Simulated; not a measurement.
# Chemical-potential window of zinc iodate, Zn(IO₃)₂, against ZnO, I₂O₅ and the elements

Zinc iodate, ZnI₂O₆ or Zn(IO₃)₂, crystallises in the polar space group P2₁, which permits frequency doubling. Whoever grows it must know how much oxygen and iodine the surroundings have to supply. Whoever computes its defects needs the same limits, because the energy of a vacancy depends on the reservoir that takes up the missing atom.

## Conditions for a single phase

Let $\Delta\mu_i$ be the chemical potential of element $i$, measured from the energy per atom of the pure element. Static total energies replace free energies throughout. Equilibrium with the compound requires

$$\Delta\mu_{\rm Zn}+2\Delta\mu_{\rm I}+6\Delta\mu_{\rm O}=\Delta H .$$

No element precipitates if every $\Delta\mu_i\le 0$. The two parent oxides, ZnO (A) and I₂O₅ (B), stay absent if

$$\Delta\mu_{\rm Zn}+\Delta\mu_{\rm O}\le\Delta H_A,\qquad 2\Delta\mu_{\rm I}+5\Delta\mu_{\rm O}\le\Delta H_B .$$

Eliminating $\Delta\mu_{\rm I}$ turns the two oxide bounds into a strip at fixed $\Delta\mu_{\rm O}$:

$$\Delta H-\Delta H_B-\Delta\mu_{\rm O}\;\le\;\Delta\mu_{\rm Zn}\;\le\;\Delta H_A-\Delta\mu_{\rm O}.$$

Its width is $w=-\Delta H_r$, where $\Delta H_r=\Delta H-\Delta H_A-\Delta H_B$ is the energy of the reaction ZnO + I₂O₅ → ZnI₂O₆.

As oxygen is withdrawn, I₂O₅ is reduced to iodine at $\Delta\mu_{\rm O}^{B}=\Delta H_B/5$. Below this potential the condition $\Delta\mu_{\rm I}\le0$ is the stricter one, and it sets the lower edge $\Delta\mu_{\rm Zn}\ge\Delta H-6\Delta\mu_{\rm O}$. This edge meets the ZnO bound at

$$\Delta\mu_{\rm O}^{\min}=\frac{\Delta H-\Delta H_A}{5},$$

where the window closes.

## The numbers for zinc iodate

Starting structures of one or more of the runs came from the Crystallography Open Database and the Materials Project.

| quantity | symbol | value | unit | origin |
| --- | --- | --- | --- | --- |
| formation energy of ZnI₂O₆ from the elements, per formula unit | $\Delta H$ | −5.632 | eV | computed [1] |
| the same for ZnO | $\Delta H_A$ | −3.275 | eV | computed [1] |
| the same for I₂O₅ | $\Delta H_B$ | −1.550 | eV | computed [1] |
| temperature | $T$ | 800 | K | chosen condition |
| potential of O at which the widths are compared (middle of the full window) | $\Delta\mu_{\rm O}^{\rm mid}$ | −0.2357 | eV | chosen condition |

[1] Computed: unnamed code, plane-wave PAW DFT, r2SCAN; relaxation of a reference phase for chemical potentials.

Constants: $k_B$ = 8.6173×10⁻⁵ eV/K.

The reaction energy and the width of the strip are

$$\Delta H_r=-5.632+3.275+1.550=-0.807\ \text{eV},\qquad w=0.807\ \text{eV}.$$

At the oxygen-rich limit, $\Delta\mu_{\rm O}=0$, the strip runs from $\Delta\mu_{\rm Zn}=-5.632+1.550=-4.082$ eV, beside I₂O₅, to $-3.275$ eV, beside ZnO. Between the same two edges $2\Delta\mu_{\rm I}$ falls from $-1.550$ to $-2.357$ eV.

I₂O₅ gives way to iodine at

$$\Delta\mu_{\rm O}^{B}=\frac{-1.550}{5}=-0.3100\ \text{eV},$$

and the window closes at

$$\Delta\mu_{\rm O}^{\min}=\frac{-5.632+3.275}{5}=\frac{-2.357}{5}=-0.4714\ \text{eV}.$$

At that corner the compound coexists with ZnO and iodine, and

$$\Delta\mu_{\rm Zn}=-3.275+0.4714=-2.804\ \text{eV}.$$

Metallic zinc, at $\Delta\mu_{\rm Zn}=0$, is never approached.

For an ideal gas of O₂, $\Delta\mu_{\rm O}=\tfrac12k_BT\ln p+\text{const}(T)$. At 800 K, $k_BT=8.6173\times10^{-5}\times800=0.06894$ eV, so the depth of the window corresponds to

$$\Delta\log_{10}p=\frac{2\times0.4714}{0.06894\times\ln 10}=5.94$$

decades of oxygen pressure.

## Do other phases cut the window?

All other computed compounds of these elements (lowest structure of each composition) (computed: unnamed code, plane-wave PAW DFT, r2SCAN; relaxation of a reference phase for chemical potentials):

| phase | ΔH per formula unit (eV) | ΔH per atom (eV) |
| --- | --- | --- |
| ZnO | −3.275 | −1.637 |
| I₂O₅ | −1.550 | −0.2214 |
| IO₂ | −0.5598 | −0.1866 |

The only further compound in the table is IO₂, which would require $\Delta\mu_{\rm I}+2\Delta\mu_{\rm O}\le-0.5598$ eV. Two fifths of the I₂O₅ condition plus one fifth of $\Delta\mu_{\rm I}\le0$ already give

$$\Delta\mu_{\rm I}+2\Delta\mu_{\rm O}\le\tfrac25\Delta H_B=2\Delta\mu_{\rm O}^{B}\approx-0.62\ \text{eV}.$$

The IO₂ condition is therefore met everywhere in the window, with about 0.06 eV to spare. Put otherwise, computed IO₂ is unstable towards I₂O₅ and iodine, the products into which the real oxide decomposes on heating.

Zinc iodide, a well-known solid, is missing from the table. It would require $\Delta\mu_{\rm Zn}+2\Delta\mu_{\rm I}\le\Delta H({\rm ZnI_2})$. The left side equals $\Delta H-6\Delta\mu_{\rm O}$ and is greatest at the oxygen-poor corner, where it is $-2.804$ eV. ZnI₂ would cut the window only if its formation energy were more negative than this, and its measured heat of formation is not. Near the oxygen-rich limit, an uncomputed phase with iodine in a higher oxidation state could still narrow the window.

A linear programme tests the choice of bounds. It minimises $\Delta\mu_{\rm O}$ under the equilibrium condition and the inequalities for all tabulated phases and elements. It then fixes $\Delta\mu_{\rm O}=-0.2357$ eV, the middle of the window, and finds the smallest and largest $\Delta\mu_{\rm Zn}$.

| quantity | this estimate | held against | unit | estimate less reference |
| --- | --- | --- | --- | --- |
| O-poor end | −0.4714 | −0.4715 (a) | eV | +1.0×10⁻⁴ |
| width in the potential of Zn at the middle | 0.807 | 0.808 (b) | eV | −0.0010 |

(a) Linear programme over all phases of the table and the elements; bounded by I, ZnO.

(b) Linear programme over all phases of the table and the elements; bounded by I₂O₅, ZnO.

The two agree within rounding. Both use the same computed energies, so this confirms the geometry of the window and says nothing about the accuracy of those energies.

## How far the window can be trusted

The width compares solids with Zn(II) and I(V) on both sides of the reaction, so much of the functional's error cancels. A remaining error of 0.02 eV per atom in the iodate alone would still change $w$ by about 0.2 eV, and the oxygen-poor end by a fifth of that.

An error in the energy of O₂ acts differently. It drops out of $w$, because the oxygen atoms balance, but it moves $\Delta\mu_{\rm O}^{\min}$ by its full amount per atom. An error of 0.1 eV there is worth more than one decade of pressure at 800 K.

The 5.94 decades measure a length on the pressure scale, not its position. At 800 K and one bar, the thermal part of the free energy of O₂ already puts $\Delta\mu_{\rm O}$ well below $\Delta\mu_{\rm O}^{\min}$. With static solids, the window therefore lies at oxygen pressures far above one bar. Iodine is also a vapour at this temperature, so $\Delta\mu_{\rm I}=0$ no longer marks its precipitation.

## The next calculation

Within these computed phases, zinc iodate is stable from the oxygen-rich limit down to $\Delta\mu_{\rm O}=-0.4714$ eV, and IO₂ does not narrow that range at all. The next step is to add phonon free energies for the solids and to treat iodine as a gas at a stated pressure. The corner then becomes

$$\Delta\mu_{\rm O}^{\min}=\frac{G-G_A-2\Delta\mu_{\rm I}^{\max}}{5},$$

where $G$ and $G_A$ are the free energies that replace $\Delta H$ and $\Delta H_A$, and $\Delta\mu_{\rm I}^{\max}$ is the potential set by the vapour.

At 800 K the vibrations of the iodate, which has more atoms and softer modes than ZnO, make $G-G_A$ more negative and widen the window. The iodine vapour makes $\Delta\mu_{\rm I}^{\max}$ negative and narrows it. The net sign depends on the iodine pressure: if the vapour is continually swept away, the narrowing wins.

Measured cost of this study's runs, whether or not they are used above (cutoff 500 eV), on shared hosts:

| run | level | formula | atoms | k-mesh | hardware | wall time |
| --- | --- | --- | --- | --- | --- | --- |
| cell relaxation | r2SCAN | ZnO | 4 | 9×9×5 | 1 thread of Arm Neoverse N1 | 49 s |
| cell relaxation | r2SCAN | I2O5 | 28 | 3×5×4 | 4 threads of Arm Neoverse N1 | 11 min |
| cell relaxation | r2SCAN | ZnI2O6 | 18 | 5×5×3 | 4 threads of Arm Neoverse N1 | 6.4 min |
| cell relaxation | r2SCAN | IO2 | 24 | 4×4×4 | 4 threads of Arm Neoverse N1 | 14 min |
| cell relaxation | r2SCAN | Zn | 2 | 17×17×8 | 1 thread of Arm Neoverse V2 | 2.9 min |
| cell relaxation | r2SCAN | I | 4 | 7×7×3 | 1 thread of Arm Neoverse V2 | 4.5 min |
| relaxation of atoms | r2SCAN, spin-polarised | O | 2 | 1×1×1 | 1 thread of Arm Neoverse V2 | 7.2 min |
